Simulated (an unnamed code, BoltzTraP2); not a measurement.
## Band extrema and thermoelectric coefficients of Te2Mo

How do electrons and holes move in Te2Mo? Find the band edges, their curvature and the transport coefficients against doping.

Program: the unnamed code. Level of theory: DFT LDA, scalar-relativistic, plane waves, PAW. Results are calculated unless marked as measured.

## Step 1: Starting point

The structure is hexagonal, space group P-6m2 (No. 187). Conventional cell: a = 3.560 Å, b = 3.560 Å, c = 17.524 Å, α = 90.00°, β = 90.00°, γ = 120.00°. Nearest to Te lie 3 Mo at 2.73 Å. Nearest to Mo lie 6 Te at 2.73 Å. Farther neighbours and most contacts between anions are not listed.

## Step 2: A first look on a coarse mesh

A coarse mesh with broad smearing shows cheaply whether there is a gap and how far the cell is from rest. The later settings follow from it.

input.yaml reads:

```yaml
crystal:
  lattice:
    - [3.560233, 0.0, 0.0]
    - [-1.780116, 3.083252, 0.0]
    - [0.0, 0.0, 17.524058]
  atoms:
    - { symbol: Te, position: [0.333333, 0.666667, 0.897855] }
    - { symbol: Te, position: [0.333333, 0.666667, 0.102145] }
    - { symbol: Mo, position: [0.0, 0.0, 0.0] }
kpoints:
  mp_grid: { grid: [6, 6, 1] }
hamiltonian:
  xc: lda
scf:
  occupations: { method: gaussian, width: 0.1 }
output:
  forces: true
  stress: true
  eigenvalues: true
```

Run with:

```sh
$ dft run input.yaml --threads 2 --pin off --max-ram 5120MiB --backend cpu --events-out ev --progress --plain --runs-dir out
```

Numbers of over 12 decimals in the logs are rounded to 6 here.

What it wrote:

```text
Warning: the atoms were moved onto the symmetric positions of the space group found under crystal.symmetry.tolerance 1.0e-5 (fractional; no operation is sought that the atoms, as they stand in a round, miss by more than twice it, and no atom is moved by as much as it), and the run uses the moved positions. Before a round's move an operation carried an atom to 2.37e-6 Å from where it should land, the largest such dist [...]
Engine: dft, aarch64-unknown-linux-gnu
Pseudopotentials: kind: paw
Pseudopotential: Te, paw, valence charge 16, recommended cutoff 420 eV (normal), Te.paw
Pseudopotential: Mo, paw, valence charge 14, recommended cutoff 420 eV (normal), Mo.paw
Functional definition: SPW92
  exchange = slater_x
  correlation = pw_c
Crystal: 3 atoms, lattice volume = 192.363 Å³
Basis set: ecut = 420 eV, 3701 PW (Γ)
Bands: 28, of which v1, the nominal top of the filled ones, is band 23 counted from 1 (22 counted from 0)
Symmetry: 12 space group operations
Space group: P-6m2 (ITA 187), of the structure as read, at distance tolerance 5.8e-5 Å
k-points: 7 of 36 (time reversal used)
Non-local potential: Te, projectors of the file, l = 0: 2, l = 1: 2, l = 2: 2, l = 3: 2
Non-local potential: Mo, projectors of the file, l = 0: 3, l = 1: 2, l = 2: 2, l = 3: 1
PAW form: soft (Blöchl's): semilocal exchange-correlation on the pseudo side does not see the compensation charge
PAW frozen core: Te, regenerated for the run's functional, and the local potential with it (the file was generated under x = pbe(κ = 0.804, μ = 0.219515), c = pbe(β = 0.066725))
PAW frozen core: Mo, regenerated for the run's functional, and the local potential with it (the file was generated under x = pbe(κ = 0.804, μ = 0.219515), c = pbe(β = 0.066725))
PAW one-centre angular grid: Te, 590 points (default); XC on 64 Gauss nodes
PAW one-centre angular grid: Mo, 590 points (default); XC on 64 Gauss nodes
Initial density: superposition of atomic densities (neutral atoms: chi_scale 0, normalization atom), corrected by the library's trained network
Initial wavefunctions: pseudopotential atomic-orbital guess
Functional: x = slater, c = lda
SCF iter   1: F=—  HF=-18497.903804 eV  |F-HF|=—  |Δ(HF+E_count)|=         —  Δρ=4.54e-3  dr2=1.98e-2  ethr=1.77e-3  ⟨swp⟩=8.9  Hψ=975  notcnv=0
preconditioner: auto → Resta (q_TF=auto, 2.149 Å⁻¹)  ε∞=3.5  [insulator: Δε(μ)=1.065 eV  Ē_g=7.212 eV  σ=0.100 eV  W_gap=1.00  n_scr=28 (ndim 8)  ℏωp=11.4 eV  f_vac=0.584  D(μ)=0.00/eV (n_scr^D=0)  ε∞_Penn≈3.5  vacuum switching on, ρ_ref=3.8e-3 e/Å³]
SCF iter   2: F=—  HF=-18497.903541 eV  |F-HF|=—  |Δ(HF+E_count)|=   2.62e-4  Δρ=2.50e-3  dr2=1.22e-2  ethr=4.31e-5  ⟨swp⟩=2.4  Hψ=335  notcnv=0  defer=1
SCF iter   3: F=—  HF=-18497.904538 eV  |F-HF|=—  |Δ(HF+E_count)|=   9.97e-4  Δρ=1.86e-3  dr2=1.48e-2  ethr=2.66e-5  ⟨swp⟩=2.0  Hψ=237  notcnv=0
automatic band count: iteration 3 solves 27 bands in place of 28: the levels show a gap, and the empty bands left out lie too high to hold charge; the band table lists the bands solved (type scf.n_extra_bands for more)
SCF iter   4: F=—  HF=-18497.903188 eV  |F-HF|=—  |Δ(HF+E_count)|=   1.35e-3  Δρ=2.11e-4  dr2=6.91e-5  ethr=2.66e-5  ⟨swp⟩=2.0  Hψ=205  notcnv=0
SCF iter   5: F=—  HF=-18497.903240 eV  |F-HF|=—  |Δ(HF+E_count)|=   5.19e-5  Δρ=5.78e-5  dr2=1.86e-5  ethr=1.50e-7  ⟨swp⟩=2.7  Hψ=369  notcnv=0
SCF iter   6: F=—  HF=-18497.903239 eV  |F-HF|=—  |Δ(HF+E_count)|=   1.00e-6  Δρ=2.07e-5  dr2=1.54e-6  ethr=4.05e-8  ⟨swp⟩=2.9  Hψ=356  notcnv=0
SCF iter   7: F=—  HF=-18497.903240 eV  |F-HF|=—  |Δ(HF+E_count)|=   8.68e-7  Δρ=7.07e-6  dr2=1.97e-7  ethr=3.34e-9  ⟨swp⟩=2.1  Hψ=228  notcnv=0
SCF iter   8: F=-18497.903240 eV  HF=-18497.903240 eV  |F-HF|=1.73e-9  |Δ(HF+E_count)|=   5.39e-8  Δρ=1.88e-6  dr2=1.39e-8  ethr=2.17e-10  ⟨swp⟩=6.9  Hψ=792  notcnv=0
SCF 1 converged in 8 iterations: F = -18497.903240 eV  dr2 = 1.39e-8
  greatest PAW one-centre occupation: 0.999 electrons in one spin orbital (limit 2), on the Te atom at site 0 (counted from 0), in its partial waves of l = 2
SCF converged after 8 iterations
Free energy (F): -18497.903240 eV
Harris-Foulkes:  -18497.903240 eV  (|F-HF|=1.73e-9)
Internal energy: -18497.903240 eV  (E = F + TS)
E sigma→0 (E₀):  -18497.903240 eV
Fermi energy:    2.026160 eV
--- Per-component energies (eV) ---
  E_band       = -1062.798863
  E_kinetic    = 805.802591
  E_local      = -27279.741377  (includes V_loc(G=0)·N_el)
  E_nonlocal   = -460.347087
  E_hartree    = 13611.880671
  E_xc         = -430.008026
  E_vxc        = -438.267965  (∫ρ·V_xc dr)
  E_paw        = -12110.517586  (= ΣΔE_a)
  E_vpaw       = -913.990582  (= ΣTr[D̂ρ^β])
  E_aug_tail   = -0.000351  (compensation charges beyond the density's cutoff)
  E_ewald      = 7363.197786
  E_core_change = 1.830139  (= ΣΔE_core)
  E_smearing   = -0.000000  (= −TS)
  E_closure    = 0.000000  (closes the sum)
  Σ components = -18497.903240   (vs F -18497.903240, Δ=0.00e0)
--- Forces (eV/Å), atoms counted from 1 ---
  atom   1  Te     0.00000000    -0.00000000     0.41727287
  atom   2  Te    -0.00000000    -0.00000000    -0.41727287
  atom   3  Mo     0.00000000     0.00000000     0.00000000
  max |Σ_I F_I| component: 5.55e-17 eV/Å
--- Stress (GPa, compression-positive) ---
       -2.060217       0.000000       0.000000
       -0.000000      -2.060217       0.000000
        0.000000       0.000000      -1.244547
  P = ⅓ Tr σ = -1.7883 GPa (-17.883 kbar)
--- Band table (eV; the first three rows and the last of 7) ---
  k-point 0: bands = [... 19 lower, -0.1110, 0.6119, 0.6119, 1.1287, 4.5496, 4.5496, 4.8358, 4.8358]
  k-point 1: bands = [... 19 lower, 0.1187, 0.1788, 0.7425, 1.0215, 3.4825, 3.6750, 4.1708, 4.8278]
  k-point 2: bands = [... 19 lower, -0.4983, 0.1556, 0.5937, 0.7880, 3.0103, 3.2399, 4.1606, 5.1307]
  k-point 6: bands = [... 19 lower, -1.3758, -1.3382, -0.1421, 1.5054, 2.5469, 3.4592, 4.0309, 5.5399]
```

It took 1.4 s on 2 threads of Arm Neoverse V2, shared host; peak memory 0.35 GiB.

A gap read on the k-mesh alone can miss the band edges.

This step gave:

```yaml
free_energy: -18497.9032 eV
pressure: -1.788 GPa
energy_per_atom: -6165.9677 eV
volume_per_atom: 64.12 Å³
vbm_k: 0.3333, 0.3333, 0
cbm_k: 0.3333, 0.3333, 0
gap_on_the_ground_state_mesh: 1.042 eV
direct_gap_on_the_ground_state_mesh: 1.042 eV
```

Force by atom:

```csv
atom,x (eV/Å),y (eV/Å),z (eV/Å),size
Te1,0.000,0.000,0.417,0.417
Te2,0.000,0.000,-0.417,0.417
Mo3,0.000,0.000,0.000,0.000
```

The cell starts stretched (-1.8 GPa), and the mesh shows a gap of 1.04 eV.

## Step 3: Relaxing the structure

Gaps and masses hang on the geometry, which is therefore relaxed at this level first.

input.yaml, the sections that differ from step 2:

```yaml
kpoints:
  mp_grid: { grid: [9, 9, 2] }
scf:
  occupations: { method: gaussian, width: 0.02 }
output:
  forces: true
  stress: true
  eigenvalues: true
  write_density: true
  write_potential: true
  elf: true
  volumetric_format: npy
relax:
  adjacent_minimum: "off"
  f_tol: 0.005
  max_steps: 80
  cell: { stress_tol: 0.05 }
# crystal, hamiltonian: as in step 2
```

What it wrote:

```text
[...]
Crystal: 3 atoms, lattice volume = 192.363 Å³
Basis set: ecut = 420 eV, 3701 PW (Γ)
Bands: 28, of which v1, the nominal top of the filled ones, is band 23 counted from 1 (22 counted from 0)
Symmetry: 12 space group operations
[...]
k-points: 24 of 162 (time reversal used)
[...]
SCF iter   1: F=—  HF=-18497.906648 eV  |F-HF|=—  |Δ(HF+E_count)|=         —  Δρ=4.54e-3  dr2=1.93e-2  ethr=1.77e-3  ⟨swp⟩=10.3  Hψ=3492  notcnv=0
[...]
SCF iter   9: F=-18497.905222 eV  HF=-18497.905222 eV  |F-HF|=9.46e-11  |Δ(HF+E_count)|=   4.57e-9  Δρ=4.31e-7  dr2=8.69e-10  ethr=1.54e-11  ⟨swp⟩=6.5  Hψ=4127  notcnv=0
SCF 1 converged in 9 iterations: F = -18497.905222 eV  dr2 = 8.69e-10
[...]
relax step   1: F+E_penalty+E_count = -18497.90522235 eV  Δ(F+E_penalty+E_count) = +0.000e0 eV  max|allowed force component| = 4.223e-1 eV/Å  Δτ_max = 0.0000 Å  P = -1.791 GPa  Ω = 192.363 Å³  (9 SCF iters, dr2 threshold 1.00e-7 eV, accepted)
Crystal: 3 atoms, lattice volume = 176.279 Å³
Basis set: ecut = 420 eV, 3419 PW (Γ)
[...]
iter 1 solved again at ethr=3.94e-4 eV; its pass at ethr=3.10e-3 eV (dr2=1.81e-1 eV) is discarded
[...]
SCF iter   9: F=-18497.881793 eV  HF=-18497.881793 eV  |F-HF|=4.00e-11  |Δ(HF+E_count)|=   1.55e-9  Δρ=2.29e-7  dr2=1.10e-10  ethr=6.12e-12  ⟨swp⟩=7.1  Hψ=3824  notcnv=0
SCF 2 converged in 9 iterations: F = -18497.881793 eV  dr2 = 1.10e-10
[...]
relax step   2: F+E_penalty+E_count = -18497.88179293 eV  Δ(F+E_penalty+E_count) = +2.343e-2 eV  max|allowed force component| = 1.058e0 eV/Å  Δτ_max = 0.0374 Å  P = +2.815 GPa  Ω = 176.279 Å³  energy of the carried Pulay correction = +1.432e-3 eV  (9 SCF iters, dr2 threshold 3.00e-7 eV, rejected (line search))
Crystal: 3 atoms, lattice volume = 184.590 Å³
Basis set: ecut = 420 eV, 3569 PW (Γ)
[...]
SCF iter  10: F=-18497.966672 eV  HF=-18497.966672 eV  |F-HF|=0.00e0  |Δ(HF+E_count)|=  2.55e-11  Δρ=3.81e-8  dr2=3.07e-12  ethr=1.00e-12  ⟨swp⟩=10.1  Hψ=3606  notcnv=0
SCF 3 converged in 10 iterations: F = -18497.966672 eV  dr2 = 3.07e-12
[...]
relax step   3: F+E_penalty+E_count = -18497.96667180 eV  Δ(F+E_penalty+E_count) = -6.145e-2 eV  max|allowed force component| = 1.446e-1 eV/Å  Δτ_max = 0.0069 Å  P = -0.523 GPa  Ω = 184.590 Å³  energy of the carried Pulay correction = +6.770e-4 eV  (10 SCF iters, accepted)
[...]
relax step   4: F+E_penalty+E_count = -18497.97105825 eV  Δ(F+E_penalty+E_count) = -4.386e-3 eV  max|allowed force component| = 7.722e-3 eV/Å  Δτ_max = 0.0021 Å  P = +0.017 GPa  Ω = 182.333 Å³  energy of the carried Pulay correction = +8.788e-4 eV  (6 SCF iters, dr2 threshold 3.00e-7 eV, accepted)
[...]
relax step   5: F+E_penalty+E_count = -18497.97106142 eV  Δ(F+E_penalty+E_count) = -3.172e-6 eV  max|allowed force component| = 4.543e-3 eV/Å  Δτ_max = 0.0008 Å  P = -0.004 GPa  Ω = 182.321 Å³  energy of the carried Pulay correction = +8.799e-4 eV  (5 SCF iters, dr2 threshold 3.73e-9 eV, accepted)
[...]
SCF iter   7: F=-18497.970184 eV  HF=-18497.970184 eV  |F-HF|=1.46e-11  |Δ(HF+E_count)|=  1.09e-11  Δρ=1.49e-8  dr2=1.08e-12  ethr=1.00e-12  ⟨swp⟩=7.7  Hψ=3383  notcnv=0
SCF 6 converged in 7 iterations: F = -18497.970184 eV  dr2 = 1.08e-12
relax step   6: F+E_penalty+E_count = -18497.97018364 eV  Δ(F+E_penalty+E_count) = +8.778e-4 eV  max|allowed force component| = 4.423e-3 eV/Å  Δτ_max = 0.0000 Å  P = -0.005 GPa  Ω = 182.321 Å³  stress off target by 1.43e-2 GPa  SCF on the basis re-selected at this cell (its energy is not comparable with the rows above)  (7 SCF iters)
basis re-selected at this cell: Δ(F+E_penalty+E_count) = +8.778e-4 eV, ΔP = -0.001 GPa vs the last step (what re-selecting the basis moved, of the pressure what is left beyond the Pulay correction that the steps carried, after the strain that the cell walked since its last selection, with what the two solves' SCF thresholds leave and, on support functions, any second-order correction that the steps lacked; it is no m [...]
WARN: The output density's exchange-correlation potential varies sharply where the density is thin. Do not read a vacuum level from v_tot or v_xc, or from such a field of the output density. On a cell that repeats whose density bears no net charge and no dipole along the vacuum's axis use v_es (v_loc + v_h of the components); under efield.dipole_correction with no amplitude use v_es + v_field, which holds any externa [...]
SCF converged after 7 iterations
Free energy (F): -18497.970184 eV
[...]
Internal energy: -18497.970184 eV  (E = F + TS)
E sigma→0 (E₀):  -18497.970184 eV
Fermi energy:    2.527569 eV
[...]
--- Forces (eV/Å), atoms counted from 1 ---
  atom   1  Te     0.00000000    -0.00000000     0.00442346
  atom   2  Te    -0.00000000    -0.00000000    -0.00442346
  atom   3  Mo     0.00000000     0.00000000     0.00000000
  max |Σ_I F_I| component: 1.85e-17 eV/Å
--- Stress (GPa, compression-positive) ---
        0.000120       0.000000       0.000000
        0.000000       0.000120       0.000000
        0.000000       0.000000      -0.014309
  P = ⅓ Tr σ = -0.0047 GPa (-0.047 kbar)
--- Band table (eV; the first three rows and the last of 24) ---
  k-point 0: bands = [... 19 lower, 0.2634, 1.0887, 1.0887, 1.3167, 5.2624, 5.2624, 5.5698, 5.5698, ... 1 higher]
  k-point 1: bands = [... 19 lower, 0.2634, 1.0887, 1.0887, 1.3167, 5.2624, 5.2624, 5.5698, 5.5698, ... 1 higher]
  k-point 2: bands = [... 19 lower, 0.4167, 0.8584, 1.1826, 1.3136, 4.6007, 4.6094, 5.1864, 5.4004, ... 1 higher]
  k-point 23: bands = [... 19 lower, -1.1583, -1.0149, 0.1372, 1.9072, 3.1479, 3.7857, 4.6601, 6.2850, ... 1 higher]
--- Relaxed structure (5 steps of the walk, 4 accepted, 1 SCFs on fresh bases) ---
  F+E_penalty+E_count = -18497.97018364 eV   max|allowed force component| = 4.423e-3 eV/Å   (the final SCF, on the basis selected at the relaxed cell)
  cell:  # Å, volume = 182.3210 Å³
    - [3.466470, -2.8107251209133283e-7, 0.0]
    - [-1.733235, 3.002051, 0.0]
    - [0.0, 0.0, 17.519883]
  atoms:
    - { symbol: Te, position: [0.333333, 0.666667, 0.897532] }
    - { symbol: Te, position: [0.333333, 0.666667, 0.102468] }
    - { symbol: Mo, position: [3.700745180069162e-17, 3.289547741868642e-17, 0.0] }
```

Wall time 38 s (2 threads); peak memory 0.45 GiB; 76 s of CPU time.

The steps of the relaxation:

```csv
step,energy less that of the first step (eV),largest force component (eV/Å),pressure (GPa),volume (Å³)
1,0.0000,0.4223,-1.79,192.36
2,0.0234,1.0577,2.82,176.28
3,-0.0614,0.1446,-0.52,184.59
4,-0.0658,0.0077,0.02,182.33
5,-0.0658,0.0045,0.00,182.32
6*,-0.0650,0.0044,0.00,182.32
```

Relaxation steps marked * repeat the geometry before them on a plane-wave basis chosen anew for their cell, so energy and pressure can jump there. Relaxation step 2 was tried and not accepted.

Forces are held to the 12 operations that the run works with; a distortion that breaks them can't arise in this run.

```csv
"conventional cell, symmetrised",before,after,change
a (Å),3.560,3.466,-2.6 %
b (Å),3.560,3.466,-2.6 %
```

Final coordinates:

```xyz
3
Lattice="3.4665 0.0000 0.0000 -1.7332 3.0021 0.0000 0.0000 0.0000 17.5199" Properties=species:S:1:pos:R:3
Te    0.0000    2.0014   15.7247
Te    0.0000    2.0014    1.7952
Mo    0.0000    0.0000    0.0000
```

This step gave:

```yaml
free_energy: -18497.9702 eV
pressure: -0.004690 GPa
energy_per_atom: -6165.9901 eV
volume_per_atom: 60.77 Å³
vbm_k: 0.3333, 0.3333, -0.5
gap_on_the_ground_state_mesh: 1.241 eV
direct_gap_on_the_ground_state_mesh: 1.241 eV
```

ELF in the ca plane at fractional y = 0.667, with atoms of Te within 0.2 Å of it. It is the smooth field of the valence electrons, not physical close to the nuclei.

Ten even steps from '0' (0.00) to '9' (0.86), each cell a mean:
```
22244432100000000000000000000000000012344322
32233321000000000000000000000000000012234312
22565666421000000000000000000000001356656632
24653478973100000000000000000000025898644563
24520058986200000000000000000000147997200353
24410058996300000000000000000000147997200353
24642368974100000000000000000000136897533553
23565677631000000000000000000000002577656642
```
Columns run along c (17.5 Å), rows up along a (3.5 Å). Atoms in or near the plane, at fractional coordinates: Te at (0.90, 0.33), Te at (0.10, 0.33).

Electrostatic potential energy in the ca plane at fractional y = 0.667, with atoms of Te within 0.2 Å of it. With pseudopotentials it is smooth inside the atoms' cores, unlike the true potential.

Ten even steps from '0' (-15 eV) to '9' (11 eV), each cell a mean:
```
24666677888888888888888888888888888887766653
24666777888888888888888888888888888887776653
45543357888888888888888888888888888876433555
66303105788888888888888888888888888873031056
75069913788888888888888888888888888860799136
75079923788888888888888888888888888760799226
66215305788888888888888888888888888862153046
55531247888888888888888888888888888876312455
```
Columns run along c (17.5 Å; values clipped at the 3rd and 97th percentile), rows up along a (3.5 Å). Atoms in or near the plane, at fractional coordinates: Te at (0.90, 0.33), Te at (0.10, 0.33).

Valence density in the ca plane at fractional y = 0.667, with atoms of Te within 0.2 Å of it. It is the smooth field of the valence electrons, not physical close to the nuclei.

Ten steps, logarithmic in the rise over the least value, from '0' (0 e/Å³) to '9' (14 e/Å³), each cell a mean:
```
32222110000000000000000000000000000000112223
32221110000000000000000000000000000000111223
22223221000000000000000000000000000001233222
22346532100000000000000000000000000013465322
12479953100000000000000000000000000024799532
12489963100000000000000000000000000024899632
22357642100000000000000000000000000013576422
22233321000000000000000000000000000012233322
```
Columns run along c (17.5 Å), rows up along a (3.5 Å). Atoms in or near the plane, at fractional coordinates: Te at (0.90, 0.33), Te at (0.10, 0.33).

## Step 4: Tighter thresholds

The runs that follow take small differences, which need a base closer to rest than an ordinary relaxation gives.

input.yaml reads:

```yaml
crystal:
  lattice:
    - [3.4664696655, -2.811e-07, 0.0]
    - [-1.7332345893, 3.0020509323, 0.0]
    - [0.0, 0.0, 17.5198834938]
  atoms:
    - { symbol: Te, position: [0.3333333333, 0.6666666667, 0.8975320655] }
    - { symbol: Te, position: [0.3333333333, 0.6666666667, 0.1024679345] }
    - { symbol: Mo, position: [0.0, 0.0, 0.0] }
kpoints:
  mp_grid: { grid: [9, 9, 2] }
hamiltonian:
  xc: lda
scf:
  occupations: { method: fixed }
output:
  forces: true
  stress: true
  eigenvalues: true
relax:
  adjacent_minimum: "off"
  f_tol: 0.001
  max_steps: 60
  cell: { stress_tol: 0.01 }
```

What it wrote:

```text
[...]
Crystal: 3 atoms, lattice volume = 182.321 Å³
Basis set: ecut = 420 eV, 3533 PW (Γ)
Bands: 28, of which v1, the nominal top of the filled ones, is band 23 counted from 1 (22 counted from 0)
Symmetry: 12 space group operations
[...]
k-points: 24 of 162 (time reversal used)
[...]
--- Relaxed structure (3 steps of the walk, 2 accepted, 1 SCFs on fresh bases) ---
[...]
cell:  # Å, volume = 182.3482 Å³
    - [3.466735, -2.8112747505869126e-7, 0]
    - [-1.733367, 3.002281, 0]
    - [0, 0, 17.519813]
  atoms:
    - { symbol: Te, position: [0.333333, 0.666667, 0.897555] }
    - { symbol: Te, position: [0.333333, 0.666667, 0.102445] }
    - { symbol: Mo, position: [0, -2.8783559898885975e-17, 0.0] }
[key lines of the parts left out:]
SCF converged after 5 iterations
Free energy (F): -18497.970187 eV
Fermi energy:    1.905446 eV
P = ⅓ Tr σ = 0.0001 GPa (0.001 kbar)
```

Elapsed: 22 s, on 2 threads; peak memory 0.43 GiB; 43 s of CPU time.

Little changed from the start: no atom moved by 0.005 Å and no cell edge by 0.1 %.

Numbers from this step:

| Quantity | Value |
| --- | --- |
| pressure | 1.11e-4 GPa |
| volume per atom | 60.78 Å³ |
| gap on the ground-state mesh | 1.240 eV |
| direct gap on the ground-state mesh | 1.240 eV |

(Continued in part 2 of 3.)

[Launcher and loader lines and one remark on files are left out of these logs.]

[Logs are printed without paths, hosts, clocks, repeated set-up lines and the standing remarks that a program may print on its own settings, such as how far it seeks lower states.]

[Hosts, paths, dates, database ids (printed as entryN), source tags and the programs' standing remarks are cut or masked in the printed files.]
